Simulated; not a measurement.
## Liquid 1,3,5-triphenylbenzene at 473 K (168 atoms): a reference run and its variants

Density of this cell: 1.03 g/cm³. The cell holds 168 atoms: 96 C and 72 H. Cell: a = 12.548 Å, b = 12.548 Å, c = 12.548 Å, α = 90.0°, β = 90.0°, γ = 90.0°. 4 1,3,5-triphenylbenzene placed at random, at 1.03 g/cm³; overlaps pushed apart, then 10 ps at 573 K with MMFF94 bonds, angles, torsions, charges and radii (Halgren, J. Comput. Chem. 17, 490 (1996)) in harmonic and 12-6 forms. Snapshot after 20 ps at 473 K and fixed volume.

Geometry: as in the input.

Reference run: Kohn-Sham DFT, PBE+D4, PAW (set soft_2), plane waves, cutoff 420 eV, Γ point, fixed occupations.

- r.m.s. force component: 1.161 eV/Å
- pressure: 1.444 GPa
- gap (highest filled to lowest empty level): 3.292 eV
- SCF cycles: 10
- time: 41 s on 4 threads of Arm Neoverse V1, shared host

Variants, in no order:
A. cutoff 250 eV
B. dispersion D3(BJ)+ATM
C. support functions medium

Q: Order the variants from the smallest to the largest r.m.s. change of the forces.

C, B, A.

| variant | Δ force, r.m.s. (meV/Å) | share of r.m.s. force (%) |
| --- | --- | --- |
| C. support functions medium | 4.51 | 0.388 |
| B. dispersion D3(BJ)+ATM | 9.59 | 0.826 |
| A. cutoff 250 eV | 236 | 20.3 |

[Hosts, paths, dates, database ids (printed as entryN), source tags and the programs' standing remarks are cut or masked in the printed files.]

[The MMFF94 radii named for the starting cell were scaled by 0.96; in molecules described by MMFF94, hydrogen bound to N, O or S took a small fixed 12-6 site in their place.]
